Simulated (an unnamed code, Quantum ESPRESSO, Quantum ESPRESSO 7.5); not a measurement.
## Ba(100), 5 layers: capacitance across a vacuum gap

Aim: potential against charge for Ba(100), 5 layers facing a metal electrode, and the capacitance that follows.

Main program and level: Quantum ESPRESSO 7.5; plane-wave DFT, PBE, GBRV ultrasoft pseudopotentials (geometry by the unnamed code with PAW datasets; geometry under PBE).

**Measured values to reproduce.**

“Anisotropic work function of elemental crystals” (2019, arxiv:1902.07811) quotes from earlier work for Ba (polycrystalline sample, no single face): work function, loosely compared (polycrystalline sample, no single face) 2.53 eV.

## (1) The structure

The cell holds 5 atoms: 5 Ba. Cell: a = 5.020 Å, b = 5.020 Å, c = 25.040 Å, α = 90.0°, β = 90.0°, γ = 90.0°. It derives from Ba. Vacuum lies along c.

## (2) Geometry from the unnamed code

The geometry comes first, from a plane-wave PAW code, so that the later runs on this slab share one structure.

input.yaml

```yaml
crystal:
  lattice:
    - [5.02, 0.0, 0.0]
    - [0.0, 5.02, 0.0]
    - [0.0, 0.0, 25.04]
  atoms:
    - { symbol: Ba, position: [0.0, 0.0, 0.2995207668] }
    - { symbol: Ba, position: [0.5, 0.5, 0.3997603834] }
    - { symbol: Ba, position: [0.0, 0.0, 0.5] }
    - { symbol: Ba, position: [0.5, 0.5, 0.6002396166] }
    - { symbol: Ba, position: [0.0, 0.0, 0.7004792332] }
kpoints:
  mp_grid: { grid: [6, 6, 1] }
hamiltonian:
  xc: pbe
scf:
  occupations: { method: fermi_dirac, width: 0.1 }
  convergence: { dr2_threshold: 1.0e-08 }
efield:
  axis: 3
  dipole_correction: true
  ramp_position: 0.97
  ramp_width: 0.04
relax:
  f_tol: 0.01
  constraints: [{ sites: [0, 1, 2] }]
output:
  write_potential: true
  write_density: true
  volumetric_format: npy
```

Started as:

```sh
$ dft run input.yaml --threads 4 --pin off --max-ram 8192MiB --backend cpu --events-out ev --progress --plain --runs-dir out
```

Numbers of over 12 decimals in the logs are rounded to 6 here.

The log of the run:

```text
Engine: dft, aarch64-unknown-linux-gnu
Pseudopotentials: kind: paw
Pseudopotential: Ba, paw, valence charge 10, recommended cutoff 420 eV (normal), Ba.paw
Functional definition: PBE
  parameter kappa = 0.804
  parameter beta = 0.066725
  exchange = pbe_x(kappa = kappa, mu = beta*pi^2/3)
  correlation = pbe_c(beta = beta)
Crystal: 5 atoms, lattice volume = 631.018 Å³
Basis set: ecut = 420 eV, 12391 PW (Γ), exchange–correlation on 72×72×360 points (8 copies of the dense FFT grid, shifted against one another)
Bands: 30, of which v1, the nominal top of the filled ones, is band 25 counted from 1 (24 counted from 0)
Symmetry: 8 space group operations
k-points: 10 of 36
Non-local potential: Ba, projectors of the file, l = 0: 3, l = 1: 2, l = 2: 2, l = 3: 2
PAW form: soft (Blöchl's): semilocal exchange-correlation on the pseudo side does not see the compensation charge
PAW one-centre angular grid: Ba, 194 points (default); XC on 64 Gauss nodes
Initial density: superposition of atomic densities (neutral atoms: chi_scale 0, normalization atom), corrected by the library's trained network
Initial wavefunctions: pseudopotential atomic-orbital guess
Functional: x = pbe(κ = 0.804, μ = 0.219515), c = pbe(β = 0.066725)
SCF iter   1: F=—  HF=-29746.804256 eV  |F-HF|=—  |Δ(HF+E_count)|=         —  Δρ=9.27e-4  dr2=5.98e-2  ethr=1.77e-3  p=0.003 e·Å  D=8.62e-4 V/Å  ΔV_dip=-0.02 eV  dr2_dipole=1.84e-3  V_vac-E_F(+/−)=2.30/2.32 eV  ⟨swp⟩=14.6  Hψ=4795  notcnv=0
efield: sawtooth ramp at fractional position 0.9700 (set: `efield.ramp_position`, or a place that a band, a saddle search or an elastic batch's reference lends), width 0.0400; the density the first Hamiltonian is built on has a dipole p = 0.003 e·Å; the dipole correction subtracts the counter field D = 8.62e-4 V/Å, which shifts the + side's vacuum level by -0.02 eV against the − side's; the planar-averaged density in the ramp window peaks in size at 7.7e-5 e/Å³
automatic band count: the SCF goes on with 35 bands, as 30 were too few: the levels above may hold too much charge
preconditioner: auto → LDOS  [metal: Δε(μ)=0.067 eV  Ē_g=1.546 eV  σ=0.100 eV  W_gap=0.16  n_scr=70 (ndim 8)  ℏωp=4.7 eV  f_vac=0.408  D(μ)=8.65/eV (n_scr^D=40)  β→1.0]
SCF iter   2: F=—  HF=-29746.802421 eV  |F-HF|=—  |Δ(HF+E_count)|=   1.83e-3  Δρ=3.86e-4  dr2=4.88e-3  ethr=1.20e-4  p=0.000 e·Å  D=7.68e-5 V/Å  ΔV_dip=-0.00 eV  dr2_dipole=1.01e-7  V_vac-E_F(+/−)=2.35/2.35 eV  ⟨swp⟩=1.6  Hψ=459  notcnv=0
SCF iter   3: F=—  HF=-29746.802743 eV  |F-HF|=—  |Δ(HF+E_count)|=   3.22e-4  Δρ=1.35e-4  dr2=3.47e-4  ethr=9.76e-6  p=0.000 e·Å  D=2.82e-5 V/Å  ΔV_dip=-0.00 eV  dr2_dipole=1.37e-7  V_vac-E_F(+/−)=2.36/2.36 eV  ⟨swp⟩=2.7  Hψ=585  notcnv=0
SCF iter   4: F=—  HF=-29746.802744 eV  |F-HF|=—  |Δ(HF+E_count)|=   1.01e-6  Δρ=7.54e-5  dr2=7.86e-5  ethr=6.95e-7  p=0.000 e·Å  D=4.21e-5 V/Å  ΔV_dip=-0.00 eV  dr2_dipole=5.33e-7  V_vac-E_F(+/−)=2.36/2.37 eV  ⟨swp⟩=2.0  Hψ=590  notcnv=0
SCF iter   5: F=—  HF=-29746.802751 eV  |F-HF|=—  |Δ(HF+E_count)|=   6.34e-6  Δρ=2.00e-5  dr2=7.45e-6  ethr=1.57e-7  p=0.000 e·Å  D=3.18e-5 V/Å  ΔV_dip=-0.00 eV  dr2_dipole=9.53e-8  V_vac-E_F(+/−)=2.36/2.37 eV  ⟨swp⟩=2.1  Hψ=580  notcnv=0
SCF iter   6: F=—  HF=-29746.802787 eV  |F-HF|=—  |Δ(HF+E_count)|=   3.61e-5  Δρ=5.48e-6  dr2=5.39e-7  ethr=1.49e-8  p=0.000 e·Å  D=2.41e-5 V/Å  ΔV_dip=-0.00 eV  dr2_dipole=4.62e-10  V_vac-E_F(+/−)=2.36/2.37 eV  ⟨swp⟩=2.5  Hψ=469  notcnv=0
SCF iter   7: F=—  HF=-29746.802787 eV  |F-HF|=—  |Δ(HF+E_count)|=   8.29e-8  Δρ=1.15e-6  dr2=2.14e-8  ethr=1.08e-9  p=0.000 e·Å  D=2.29e-5 V/Å  ΔV_dip=-0.00 eV  dr2_dipole=5.73e-11  V_vac-E_F(+/−)=2.36/2.37 eV  ⟨swp⟩=3.2  Hψ=754  notcnv=0
SCF iter   8: F=-29746.802787 eV  HF=-29746.802787 eV  |F-HF|=4.68e-9  |Δ(HF+E_count)|=   3.73e-9  Δρ=3.33e-7  dr2=3.01e-9  ethr=2.00e-11  p=0.000 e·Å  D=2.30e-5 V/Å  ΔV_dip=-0.00 eV  dr2_dipole=7.89e-11  V_vac-E_F(+/−)=2.36/2.37 eV  ⟨swp⟩=11.0  Hψ=2596  notcnv=0
WARN: efield: at this solve's end the planar-averaged density reaches 1.37e-5 e/Å³ inside the ramp window [0.9301, 0.0499] (bound 1e-5 e/Å³); the window's nearer edge stands 5.75 Å from this solve's nearest atom along the axis. Its work functions, free energy, forces, stress, dipole, levels and responses can be off, and this figure does not tell by how much. A short vacuum, a low `basis.ecutwfc` or `basis.ecutrho_ratio` and negative occupations (`scf.occupations.method`) can put density there. See the manual's quickstart, § The vacuum guard
SCF 1 converged in 8 iterations: F = -29746.802787 eV  dr2 = 3.01e-9
  greatest PAW one-centre occupation: 0.959 electrons in one spin orbital (limit 2), on the Ba atom at site 4 (counted from 0), in its partial waves of l = 0
relax step   1: F+E_penalty+E_count = -29746.80278651 eV  Δ(F+E_penalty+E_count) = +0.000e0 eV  max|allowed force component| = 1.028e-1 eV/Å  Δτ_max = 0.0000 Å  (8 SCF iters, accepted)
Bands: 35, of which v1, the nominal top of the filled ones, is band 25 counted from 1 (24 counted from 0)
Initial density: handed on by an earlier stage of this run
Initial wavefunctions: those handed on with the density
iter 1 solved again at ethr=2.77e-5 eV; its pass at ethr=3.10e-3 eV (dr2=1.39e-2 eV) is discarded
SCF iter   1: F=—  HF=-29746.805888 eV  |F-HF|=—  |Δ(HF+E_count)|=         —  Δρ=2.63e-4  dr2=1.30e-2  ethr=2.77e-5  p=0.000 e·Å  D=2.30e-5 V/Å  ΔV_dip=-0.00 eV  dr2_dipole=4.45e-3  V_vac-E_F(+/−)=2.36/2.36 eV  ⟨swp⟩=2.0  Hψ=1039  notcnv=0
efield: sawtooth ramp at fractional position 0.9700 (set: `efield.ramp_position`, or a place that a band, a saddle search or an elastic batch's reference lends), width 0.0400; the density the first Hamiltonian is built on has a dipole p = 0.000 e·Å; the dipole correction subtracts the counter field D = 2.30e-5 V/Å, which shifts the + side's vacuum level by -0.00 eV against the − side's; the planar-averaged density in the ramp window peaks in size at 1.4e-5 e/Å³
preconditioner: auto → LDOS  [metal: Δε(μ)=0.066 eV  Ē_g=1.541 eV  σ=0.100 eV  W_gap=0.16  n_scr=70 (ndim 8)  ℏωp=4.7 eV  f_vac=0.406  D(μ)=8.47/eV (n_scr^D=40)  β→1.0]
SCF iter   2: F=—  HF=-29746.805343 eV  |F-HF|=—  |Δ(HF+E_count)|=   5.45e-4  Δρ=6.64e-5  dr2=1.83e-4  ethr=2.60e-5  p=0.000 e·Å  D=9.93e-5 V/Å  ΔV_dip=-0.00 eV  dr2_dipole=2.53e-5  V_vac-E_F(+/−)=2.36/2.37 eV  ⟨swp⟩=1.0  Hψ=350  notcnv=0
[...]
SCF iter   7: F=—  HF=-29746.807392 eV  |F-HF|=—  |Δ(HF+E_count)|=   1.70e-9  Δρ=5.46e-7  dr2=2.69e-8  ethr=2.66e-10  p=0.001 e·Å  D=3.32e-4 V/Å  ΔV_dip=-0.01 eV  dr2_dipole=1.42e-8  V_vac-E_F(+/−)=2.36/2.37 eV  ⟨swp⟩=2.4  Hψ=481  notcnv=0
SCF iter   8: F=-29746.807392 eV  HF=-29746.807392 eV  |F-HF|=1.30e-9  |Δ(HF+E_count)|=   3.02e-9  Δρ=1.84e-7  dr2=1.34e-9  ethr=2.00e-11  p=0.001 e·Å  D=3.33e-4 V/Å  ΔV_dip=-0.01 eV  dr2_dipole=6.10e-10  V_vac-E_F(+/−)=2.36/2.37 eV  ⟨swp⟩=10.5  Hψ=2519  notcnv=0
WARN: efield: at this solve's end the planar-averaged density reaches 1.52e-5 e/Å³ inside the ramp window [0.9301, 0.0499] (bound 1e-5 e/Å³); the window's nearer edge stands 5.71 Å from this solve's nearest atom along the axis. Its work functions, free energy, forces, stress, dipole, levels and responses can be off, and this figure does not tell by how much. A short vacuum, a low `basis.ecutwfc` or `basis.ecutrho_ratio` and negative occupations (`scf.occupations.method`) can put density there. See the manual's quickstart, § The vacuum guard
SCF 3 converged in 8 iterations: F = -29746.807392 eV  dr2 = 1.34e-9
  Residual-converged pass: ⟨swp⟩=1.3  Hψ=398  notcnv=0  max |occ|·‖R‖ = 7.0e-9 eV (tolerance 1.0e-8 eV)  dr2=1.34e-9  dr2_onsite=8.69e-12  max |Δocc| = 1.0e-12
relax step   3: F+E_penalty+E_count = -29746.80739230 eV  Δ(F+E_penalty+E_count) = -1.962e-3 eV  max|allowed force component| = 2.676e-3 eV/Å  Δτ_max = 0.0374 Å  (8 SCF iters, accepted)
SCF iter   1: F=—  HF=-29746.807362 eV  |F-HF|=—  |Δ(HF+E_count)|=         —  Δρ=5.27e-5  dr2=3.17e-4  ethr=2.84e-5  p=0.001 e·Å  D=3.33e-4 V/Å  ΔV_dip=-0.01 eV  dr2_dipole=1.23e-6  V_vac-E_F(+/−)=2.36/2.37 eV  ⟨swp⟩=2.1  Hψ=656  notcnv=0
efield: sawtooth ramp at fractional position 0.9700 (set: `efield.ramp_position`, or a place that a band, a saddle search or an elastic batch's reference lends), width 0.0400; the density the first Hamiltonian is built on has a dipole p = 0.001 e·Å; the dipole correction subtracts the counter field D = 3.33e-4 V/Å, which shifts the + side's vacuum level by -0.01 eV against the − side's; the planar-averaged density in the ramp window peaks in size at 1.5e-5 e/Å³
preconditioner: auto → LDOS  [metal: Δε(μ)=0.074 eV  Ē_g=1.538 eV  σ=0.100 eV  W_gap=0.18  n_scr=70 (ndim 8)  ℏωp=4.7 eV  f_vac=0.404  D(μ)=8.53/eV (n_scr^D=40)  β→1.0]
SCF iter   2: F=—  HF=-29746.807358 eV  |F-HF|=—  |Δ(HF+E_count)|=   3.52e-6  Δρ=1.35e-5  dr2=8.58e-6  ethr=6.34e-7  p=0.001 e·Å  D=2.49e-4 V/Å  ΔV_dip=-0.01 eV  dr2_dipole=3.85e-6  V_vac-E_F(+/−)=2.36/2.37 eV  ⟨swp⟩=1.3  Hψ=434  notcnv=0
SCF iter   3: F=—  HF=-29746.807410 eV  |F-HF|=—  |Δ(HF+E_count)|=   5.15e-5  Δρ=5.86e-6  dr2=9.55e-7  ethr=1.72e-8  p=0.001 e·Å  D=2.99e-4 V/Å  ΔV_dip=-0.01 eV  dr2_dipole=1.40e-8  V_vac-E_F(+/−)=2.36/2.37 eV  ⟨swp⟩=2.1  Hψ=447  notcnv=0
SCF iter   4: F=—  HF=-29746.807410 eV  |F-HF|=—  |Δ(HF+E_count)|=   7.13e-8  Δρ=3.65e-6  dr2=2.40e-7  ethr=1.91e-9  p=0.001 e·Å  D=3.33e-4 V/Å  ΔV_dip=-0.01 eV  dr2_dipole=2.99e-8  V_vac-E_F(+/−)=2.36/2.37 eV  ⟨swp⟩=2.0  Hψ=615  notcnv=0
SCF iter   5: F=—  HF=-29746.807410 eV  |F-HF|=—  |Δ(HF+E_count)|=   4.57e-8  Δρ=9.77e-7  dr2=2.90e-8  ethr=4.80e-10  p=0.001 e·Å  D=3.46e-4 V/Å  ΔV_dip=-0.01 eV  dr2_dipole=5.27e-10  V_vac-E_F(+/−)=2.36/2.37 eV  ⟨swp⟩=2.0  Hψ=566  notcnv=0
SCF iter   6: F=-29746.807410 eV  HF=-29746.807410 eV  |F-HF|=2.15e-10  |Δ(HF+E_count)|=  1.82e-11  Δρ=2.88e-7  dr2=2.10e-9  ethr=2.00e-11  p=0.001 e·Å  D=3.50e-4 V/Å  ΔV_dip=-0.01 eV  dr2_dipole=2.08e-11  V_vac-E_F(+/−)=2.36/2.37 eV  ⟨swp⟩=10.3  Hψ=2355  notcnv=0
WARN: efield: at this solve's end the planar-averaged density reaches 1.54e-5 e/Å³ inside the ramp window [0.9301, 0.0499] (bound 1e-5 e/Å³); the window's nearer edge stands 5.70 Å from this solve's nearest atom along the axis. Its work functions, free energy, forces, stress, dipole, levels and responses can be off, and this figure does not tell by how much. A short vacuum, a low `basis.ecutwfc` or `basis.ecutrho_ratio` and negative occupations (`scf.occupations.method`) can put density there. See the manual's quickstart, § The vacuum guard
SCF 4 converged in 6 iterations: F = -29746.807410 eV  dr2 = 2.10e-9
relax step   4: F+E_penalty+E_count = -29746.80740975 eV  Δ(F+E_penalty+E_count) = -1.744e-5 eV  max|allowed force component| = 1.039e-3 eV/Å  Δτ_max = 0.0067 Å  (6 SCF iters, accepted)
NSCF: frozen V_eff on 10 k-points
the band table was solved once a step of the walk had ended and its energy, with any forces and stress, was formed, with the checks that follow a solve (1671 applications of the Hamiltonian). They found nothing against the state; the energy, forces and stress were not computed again (output.eigenvalues in the input reference)
WARN: The output density's exchange-correlation potential varies sharply where the density is thin. Do not read a vacuum level from v_tot or v_xc, or from such a field of the output density. On a cell that repeats whose density bears no net charge and no dipole along the vacuum's axis use v_es (v_loc + v_h of the components); under efield.dipole_correction with no amplitude use v_es + v_field, which holds any externa [...]
SCF converged after 6 iterations
Free energy (F): -29746.807410 eV
Harris-Foulkes:  -29746.807410 eV  (|F-HF|=2.15e-10)
Internal energy: -29746.520663 eV  (E = F + TS)
E sigma→0 (E₀):  -29746.664036 eV
Entropy (-TS):   -0.286747 eV (-57.349 meV/atom)
Fermi energy:    1.832368 eV
Dipole field:    D = 0.000353 V/Å  (p = 0.001233 e·Å, saw-weighted, corrected)
Work function:   Φ+ = 2.3573 eV   Φ− = 2.3664 eV
Levels:          The Fermi level and band energies are counted from a zero that moves with the ramp; work functions are not
Vacuum region:   at the solve's end the planar-averaged density reaches 1.54e-5 e/Å³ inside the ramp window [0.9301, 0.0499] (bound 1e-5 e/Å³)
--- Per-component energies (eV) ---
  E_band       = -634.069216
  E_kinetic    = 829.299005
  E_local      = -11423.781861  (includes V_loc(G=0)·N_el)
  E_nonlocal   = 285.156953
  E_hartree    = 5259.472944
  E_xc         = -830.427168
  E_vxc        = -664.971161  (∫ρ·V_xc dr)
  E_paw        = -26128.984886  (= ΣΔE_a)
  E_vpaw       = -178.715410  (= ΣTr[D̂ρ^β])
  E_aug_tail   = -0.000009  (compensation charges beyond the density's cutoff)
  E_efield     = 0.000000  (sawtooth field / dipole correction)
  E_vefield    = -0.004383  (∫n·V_field dr)
  E_ewald      = 2262.744359
  E_smearing   = -0.286747  (= −TS)
  E_closure    = 0.000000  (closes the sum)
  Σ components = -29746.807410   (vs F -29746.807410, Δ=0.00e0)
--- Forces (eV/Å), atoms counted from 1 ---
  atom   1  Ba    -0.00000000     0.00000000    -0.07314697
  atom   2  Ba     0.00000000     0.00000000     0.10957089
  atom   3  Ba     0.00000000     0.00000000    -0.03828633
  atom   4  Ba     0.00000000     0.00000000     0.00082712
  atom   5  Ba    -0.00000000     0.00000000     0.00103860
  max |Σ_I F_I| component: 3.31e-6 eV/Å
--- Band table (eV; the first three rows and the last of 10) ---
  k-point 0: bands = [... 21 lower, -0.1551, 0.6314, 1.3280, 1.4107, 1.4154, 1.7810, 2.3993, 2.5357, ... 6 higher]
  k-point 1: bands = [... 21 lower, 0.0489, 0.7706, 1.4067, 1.5107, 1.5865, 1.8947, 2.3644, 2.5738, ... 6 higher]
  k-point 2: bands = [... 21 lower, 0.5527, 0.9939, 1.3517, 1.5565, 1.9054, 2.2141, 2.4182, 2.5965, ... 6 higher]
  k-point 9: bands = [... 21 lower, 1.1752, 1.6838, 1.7840, 2.1541, 2.2315, 2.2315, 2.3339, 2.3339, ... 6 higher]
--- Relaxed structure (4 steps of the walk, 4 accepted, 0 SCFs on fresh bases) ---
  F+E_penalty+E_count = -29746.80740975 eV   max|allowed force component| = 1.039e-3 eV/Å
  atoms:
    - { symbol: Ba, position: [0.0, 0.0, 0.2995207668] }
    - { symbol: Ba, position: [0.5, 0.5, 0.3997603834] }
    - { symbol: Ba, position: [0.0, 0.0, 0.500000] }
    - { symbol: Ba, position: [0.5, 0.5, 0.597902] }
    - { symbol: Ba, position: [0, 0.0, 0.702341] }
```

Wall time 23 s (4 threads of Arm Neoverse V1, shared host); peak memory 0.93 GiB; 90 s of CPU time.

The steps of the relaxation:

```
step  energy less that of the first step (eV)  largest force component (eV/Å)
   1                                   0.0000                          0.1028
   2                                  -0.0026                          0.0656
   3                                  -0.0046                          0.0027
   4                                  -0.0046                          0.0010
```

Forces are held to the 8 operations that the run works with; a distortion that breaks them can't arise in this run.

The atoms that moved most (Å):

```
atom     dx     dy      dz  length
 Ba4  0.000  0.000  -0.059   0.059
 Ba5  0.000  0.000   0.047   0.047
```

Final coordinates:

```cif
data_structure
_symmetry_space_group_name_H-M 'P 1'
_symmetry_Int_Tables_number 1
_cell_length_a 5.0200
_cell_length_b 5.0200
_cell_length_c 25.0400
_cell_angle_alpha 90.000
_cell_angle_beta 90.000
_cell_angle_gamma 90.000
_cell_volume 631.02
loop_
_atom_site_label
_atom_site_type_symbol
_atom_site_fract_x
_atom_site_fract_y
_atom_site_fract_z
_atom_site_occupancy
Ba1 Ba 0.00000 0.00000 0.29952 1
Ba2 Ba 0.50000 0.50000 0.39976 1
Ba3 Ba 0.00000 0.00000 0.50000 1
Ba4 Ba 0.50000 0.50000 0.59790 1
Ba5 Ba 0.00000 0.00000 0.70234 1
```

 Held were the atoms numbered 1, 2 and 3; the forces quoted are those on the free ones.

This step gave:

- free energy: -29746.8074 eV
- energy at zero smearing: -29746.6640 eV
- smearing term TS: 0.2867 eV
- Fermi energy: 1.832 eV
- symmetry operations: 8
- work function of the upper face: 2.357 eV
- work function of the lower face: 2.366 eV
- dipole along the normal: 0.001233 e·Å

(Continued in part 2 of 6.)

[Logs are printed without paths, hosts, clocks, repeated set-up lines and the standing remarks that a program may print on its own settings, such as how far it seeks lower states.]

[Hosts, paths, dates, database ids (printed as entryN), source tags and the programs' standing remarks are cut or masked in the printed files.]

[Maps of the electrostatic potential energy from the unnamed code leave out the sawtooth potential of an applied field or a dipole correction, so their vacuum need not be flat; planar profiles and work functions include it.]
